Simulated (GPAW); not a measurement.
Consider CaGeO3 (Pm-3m).

```cif
data_structure
_symmetry_space_group_name_H-M 'P 1'
_symmetry_Int_Tables_number 1
_cell_length_a 3.7832
_cell_length_b 3.7832
_cell_length_c 3.7832
_cell_angle_alpha 90.000
_cell_angle_beta 90.000
_cell_angle_gamma 90.000
_cell_volume 54.15
loop_
_atom_site_label
_atom_site_type_symbol
_atom_site_fract_x
_atom_site_fract_y
_atom_site_fract_z
_atom_site_occupancy
Ge1 Ge 0.50000 0.50000 0.50000 1
Ca2 Ca 0.00000 0.00000 0.00000 1
O3 O 0.00000 0.50000 0.50000 1
O4 O 0.50000 0.00000 0.50000 1
O5 O 0.50000 0.50000 0.00000 1
```

Absorber: atom 1, with 6 O at 1.89 Å (octahedral, site symmetry m-3m). Method: GPAW, LDA, excited-electron core hole (neutral cell), 20-atom cell with 6.6 Å between holes, 5×5×5 k points, dipole transitions, Gaussian full width 1.96 eV up to 4 eV, rising linearly to 3.5 eV at 25 eV.

Question: Where do the maxima of the Ge K edge fall?

Main maxima up to 28 eV above the zero (height): 6.6 eV (3.29), 17.0 eV (0.68) and 22.8 eV (0.68). A K edge sees empty p states on the absorber. 

The Ge K spectrum (energy from the lowest empty level; intensity scaled to a mean of 1 over the first 20 eV):

```csv
E (eV),intensity
-2.0,0.00
-1.0,0.01
0.0,0.05
1.0,0.25
2.0,0.60
3.0,0.91
4.0,1.11
5.0,1.83
6.0,3.03
7.0,3.17
8.0,2.19
9.0,1.30
10.0,0.98
11.0,0.70
12.0,0.40
13.0,0.22
14.0,0.20
15.0,0.35
16.0,0.57
17.0,0.68
18.0,0.61
19.0,0.49
20.0,0.43
21.0,0.50
22.0,0.63
23.0,0.67
24.0,0.59
25.0,0.48
26.0,0.42
27.0,0.41
28.0,0.36
29.0,0.30
```

The script folds with a Gaussian, whereas the core hole's own line is a Lorentzian, so the onset is too steep and the first peak too high. The unit cell's mesh shows no gap over 0.35 eV. That is right for a metallic compound; for a small-gap or correlated insulator it would be the fault of the functional or of the assumed magnetic order, and the hole would be screened too well. The structure is a computed Materials Project entry and may be a hypothetical form.

Run times and hardware (GPAW, LDA, CaGeO3, cutoff 500 eV), all on 4 MPI ranks of Arm Neoverse V2, shared host:

| run | atoms | k-mesh | spectrum's k-mesh | empty bands | core hole | wall time |
| --- | --- | --- | --- | --- | --- | --- |
| SCF | 5 | 7×7×7 | – | – | – | 4.6 s |
| core-level spectrum | 20 | 5×5×5 | 5×5×5 | 132 | XCH | 3.6 min |

[Banner, clock and machine lines of the logs are left out without a mark of their own.]

[Logs are printed without paths, hosts, clocks, repeated set-up lines and the standing remarks that a program may print on its own settings, such as how far it seeks lower states.]

[Hosts, paths, dates, database ids (printed as entryN), source tags and the programs' standing remarks are cut or masked in the printed files.]

[Lists of maxima count a maximum above −3 eV only where it reaches 4 % of the highest in the window and stands out from its surroundings by 2 % of it (1.5 % where it reaches 55 %); shoulders and weaker maxima are passed over, and of the rest the first, up to two pre-edge ones and the few strongest are named.]
